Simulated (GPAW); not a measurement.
**GdP: parallel, opposed and spinless runs**

Wanted: the moments of GdP and the energy of each order that was tried.

Main program and level: GPAW 26.7.0; PBE with U = 6 eV on Gd f; plane waves with GPAW's PAW setups, scalar-relativistic.

Most raw output is cut from this account.

### Step 1. The starting structure

Symmetry: Fm-3m, No. 225, cubic system. Conventional cell: a = 5.740 Å, b = 5.740 Å, c = 5.740 Å, α = 90.00°, β = 90.00°, γ = 90.00°. Nearest to Gd lie 6 P at 2.87 Å. Nearest to P lie 6 Gd at 2.87 Å. Farther neighbours are not listed.

As a file:

```cif
data_structure
_symmetry_space_group_name_H-M 'P 1'
_symmetry_Int_Tables_number 1
_cell_length_a 4.0587
_cell_length_b 4.0587
_cell_length_c 4.0587
_cell_angle_alpha 60.000
_cell_angle_beta 60.000
_cell_angle_gamma 60.000
_cell_volume 47.28
loop_
_atom_site_label
_atom_site_type_symbol
_atom_site_fract_x
_atom_site_fract_y
_atom_site_fract_z
_atom_site_occupancy
Gd1 Gd 0.00000 0.00000 0.00000 1
P2 P 0.50000 0.50000 0.50000 1
```

The cell comes from a database of computed structures and need not be the stable phase.

### Step 2. Start 1: ferro +

The parallel start comes first: it fits the smallest cell, keeps the most symmetry and shows whether parallel moments form. A Hubbard U of customary size acts on the open shell; it was not fitted to this crystal.

order1.py

```python
import json
import numpy as np
from ase import Atoms
from ase.parallel import paropen, parprint
from gpaw import GPAW

atoms = Atoms(['Gd', 'P'],
    cell=[[0.0, 2.86993752, 2.86993752],
         [2.86993752, 0.0, 2.86993752],
         [2.86993752, 2.86993752, 0.0]],
    scaled_positions=[[0.0, 0.0, 0.0],
         [0.5, 0.5, 0.5]],
    pbc=True,
    magmoms=[7.0, 0.0])
atoms.calc = GPAW(mode={'name': 'pw', 'ecut': 700},
    xc='PBE',
    kpts={'size': (10, 10, 10), 'gamma': True},
    occupations={'name': 'fermi-dirac', 'width': 0.05},
    convergence={'density': 1e-05, 'energy': 1e-05},
    maxiter=200,
    setups={'Gd': ':f,6.0'},
    symmetry={'tolerance': 1e-4},
    txt='order1.txt')
e = atoms.get_potential_energy(force_consistent=True)
res = {'free_energy': e, 'energy_sigma0': atoms.get_potential_energy(), 'fermi_energy': atoms.calc.get_fermi_level()}
res['moments'] = atoms.get_magnetic_moments().tolist()
res['total'] = atoms.get_magnetic_moment()
parprint('site moments (muB):', np.round(res['moments'], 3))
parprint(f"total moment: {res['total']:.3f} muB")
parprint(f'free energy: {e:.6f} eV')
atoms.calc.write('order1.gpw')
with paropen('results.json', 'w') as f:
    json.dump(res, f)
```

On the command line:

```console
$ OMP_NUM_THREADS=1 mpirun -n 4 gpaw python order1.py > order1.log
```

Elapsed: 24 s, on 4 MPI ranks of Intel Xeon Platinum 8488C (Sapphire Rapids), shared host; peak memory 0.91 GiB.

Numbers from this step:

* magnetization: 6.994 μB
* final state: ferromagnetic
* largest moment: 6.944 μB

After 14 cycles the largest moment stands at 6.94 μB.

### Step 3. Run 2 (antiferro q=(0,0,1/2) +-)

Reversing part of the moments tests the sign of the couplings between them.

This order needs a doubled cell of 4 atoms. Its mesh is chosen so that both cells sample the same points.

order2.py is the script of step 2 with these lines changed:

```diff
@@ -6,13 +6,15 @@
 
-atoms = Atoms(['Gd', 'P'],
+atoms = Atoms(['Gd', 'Gd', 'P', 'P'],
     cell=[[0.0, 2.86993752, 2.86993752],
          [2.86993752, 0.0, 2.86993752],
-         [2.86993752, 2.86993752, 0.0]],
+         [5.73987504, 5.73987504, 0.0]],
     scaled_positions=[[0.0, 0.0, 0.0],
-         [0.5, 0.5, 0.5]],
+         [0.0, 0.0, 0.5],
+         [0.5, 0.5, 0.25],
+         [0.5, 0.5, 0.75]],
     pbc=True,
-    magmoms=[7.0, 0.0])
+    magmoms=[7.0, -7.0, 0.0, 0.0])
 atoms.calc = GPAW(mode={'name': 'pw', 'ecut': 700},
     xc='PBE',
-    kpts={'size': (10, 10, 10), 'gamma': True},
+    kpts={'size': (10, 10, 5), 'gamma': True},
     occupations={'name': 'fermi-dirac', 'width': 0.05},
@@ -22,3 +24,3 @@
     symmetry={'tolerance': 1e-4},
-    txt='order1.txt')
+    txt='order2.txt')
 e = atoms.get_potential_energy(force_consistent=True)
@@ -30,3 +32,3 @@
 parprint(f'free energy: {e:.6f} eV')
-atoms.calc.write('order1.gpw')
+atoms.calc.write('order2.gpw')
 with paropen('results.json', 'w') as f:
```

On the command line:

```console
$ OMP_NUM_THREADS=1 mpirun -n 4 gpaw python order2.py > order2.log
```

It took 2.8 min on 4 MPI ranks; peak memory 1.7 GiB.

Spin moment in the augmentation sphere by atom:

```
atom  spin moment in the augmentation sphere (μB)
 Gd1                                         6.96
 Gd2                                        -6.96
  P3                                         0.00
  P4                                         0.00
```

This step gave:

| Quantity | Value |
| --- | --- |
| magnetization | 0 μB |
| final state | antiferromagnetic |

It lies 3.17 meV a seeded atom under the first start, and its largest moment is 6.96 μB against 6.94 μB.

### Step 4. Start 3: antiferro q=(0,1/2,1/2) +-

An opposed order shows whether the pairs that it reverses prefer unlike signs.

This order needs a doubled cell of 4 atoms. Its mesh is chosen so that both cells sample the same points.

order3.py is the script of step 3 with these lines changed:

```diff
@@ -8,8 +8,8 @@
     cell=[[0.0, 2.86993752, 2.86993752],
-         [2.86993752, 0.0, 2.86993752],
-         [5.73987504, 5.73987504, 0.0]],
+         [5.73987504, 0.0, 5.73987504],
+         [5.73987504, 2.86993752, 2.86993752]],
     scaled_positions=[[0.0, 0.0, 0.0],
-         [0.0, 0.0, 0.5],
-         [0.5, 0.5, 0.25],
-         [0.5, 0.5, 0.75]],
+         [0.0, 0.5, 0.0],
+         [0.5, 0.0, 0.5],
+         [0.5, 0.5, 0.5]],
     pbc=True,
@@ -18,3 +18,3 @@
     xc='PBE',
-    kpts={'size': (10, 10, 5), 'gamma': True},
+    kpts={'size': (10, 5, 10), 'gamma': True},
     occupations={'name': 'fermi-dirac', 'width': 0.05},
@@ -24,3 +24,3 @@
     symmetry={'tolerance': 1e-4},
-    txt='order2.txt')
+    txt='order3.txt')
 e = atoms.get_potential_energy(force_consistent=True)
@@ -32,3 +32,3 @@
 parprint(f'free energy: {e:.6f} eV')
-atoms.calc.write('order2.gpw')
+atoms.calc.write('order3.gpw')
 with paropen('results.json', 'w') as f:
```

On the command line:

```console
$ OMP_NUM_THREADS=1 mpirun -n 4 gpaw python order3.py > order3.log
```

Elapsed: 8.4 min, on 4 MPI ranks; peak memory 2.8 GiB.

The program warns that the cell vectors are strongly skewed. A reduced cell would be the safer input.

Spin moment in the augmentation sphere by atom:

```
atom  spin moment in the augmentation sphere (μB)
 Gd1                                         6.95
 Gd2                                        -6.95
  P3                                         0.02
  P4                                        -0.02
```

Numbers from this step:

| Quantity | Value |
| --- | --- |
| magnetization | 0 μB |
| final state | antiferromagnetic |

It lies 0.708 meV a seeded atom over the first start, and its largest moment is 6.95 μB against 6.94 μB.

### Step 5. Start 4: no spin polarisation

This run holds no moments, which gives a state to set the others against.

nospin.py

```python
import json
import numpy as np
from ase import Atoms
from ase.parallel import paropen, parprint
from gpaw import GPAW

atoms = Atoms(['Gd', 'P'],
    cell=[[0.0, 2.86993752, 2.86993752],
         [2.86993752, 0.0, 2.86993752],
         [2.86993752, 2.86993752, 0.0]],
    scaled_positions=[[0.0, 0.0, 0.0],
         [0.5, 0.5, 0.5]],
    pbc=True)
atoms.calc = GPAW(mode={'name': 'pw', 'ecut': 700},
    xc='PBE',
    kpts={'size': (10, 10, 10), 'gamma': True},
    occupations={'name': 'fermi-dirac', 'width': 0.05},
    convergence={'density': 1e-05, 'energy': 1e-05},
    maxiter=200,
    setups={'Gd': ':f,6.0'},
    symmetry={'tolerance': 1e-4},
    txt='nospin.txt')
e = atoms.get_potential_energy(force_consistent=True)
res = {'free_energy': e, 'energy_sigma0': atoms.get_potential_energy(), 'fermi_energy': atoms.calc.get_fermi_level()}
parprint(f'free energy: {e:.6f} eV')
atoms.calc.write('nospin.gpw')
with paropen('results.json', 'w') as f:
    json.dump(res, f)
```

On the command line:

```console
$ OMP_NUM_THREADS=1 mpirun -n 4 gpaw python nospin.py > nospin.log
```

The job ended after 15 s (4 MPI ranks; peak memory 0.82 GiB).

Numbers from this step:

* final state: non-magnetic (no spin polarisation)

It lies 12175 meV a seeded atom over the first start.

### Step 6. Energies of the orders

These are free energies at a smearing of 0.05 eV, so its entropy term is in the differences. They are divided by the number of seeded atoms, so that cells of unlike size compare. Wavevectors q in the names are fractions of the reciprocal vectors of the first run's cell.

Orders:

```
                     start        final state  typed order kept  energy over the lowest (meV a seeded atom)  largest site moment (μB)  net moment (μB a primitive cell)  mesh matched  CPU time (s)
                   ferro +      ferromagnetic               yes                                        3.17                     6.944                             6.994           yes         93.86
  antiferro q=(0,0,1/2) +-  antiferromagnetic               yes                                           0                     6.956                                 0           yes         680.4
antiferro q=(0,1/2,1/2) +-  antiferromagnetic               yes                                       3.878                     6.948                                 0           yes          2012
      no spin polarisation       non-magnetic                 -                                       12178                         0                                 0           yes         59.65
```

### Step 7. What came out

```
lowest state found                      : antiferromagnetic (typed antiferro q=(0,0,1/2) +-)
largest site moment                     : 6.96 μB
next state                              : ferromagnetic, 3.17 meV a seeded atom higher
run without spin seeds, over the lowest : 12178 meV a seeded atom
```

What this shows: The lowest state found is antiferromagnetic, reached from the start antiferro q=(0,0,1/2) +-, with moments up to 6.96 μB. The two lowest states lie so close that the mesh, the functional or spin–orbit coupling could swap them. Under a U a spinless open shell is left with part-filled orbitals, which the U penalises, so its energy is no clean measure of what the moments gain. This is the lowest of 4 finished starts, no proof of the ground state. The f shell is half filled, so the spin-only picture is fair.

[Logs and program files are shortened in this print: banners, set-up blocks, solver, clock and traceback lines can be left out without a mark of their own.]

[Logs are printed without paths, hosts, clocks, repeated set-up lines and the standing remarks that a program may print on its own settings, such as how far it seeks lower states.]

[Hosts, paths, dates, database ids (printed as entryN), source tags and the programs' standing remarks are cut or masked in the printed files.]

[Where a cell is said to come from a database of computed structures, the database is the Materials Project.]
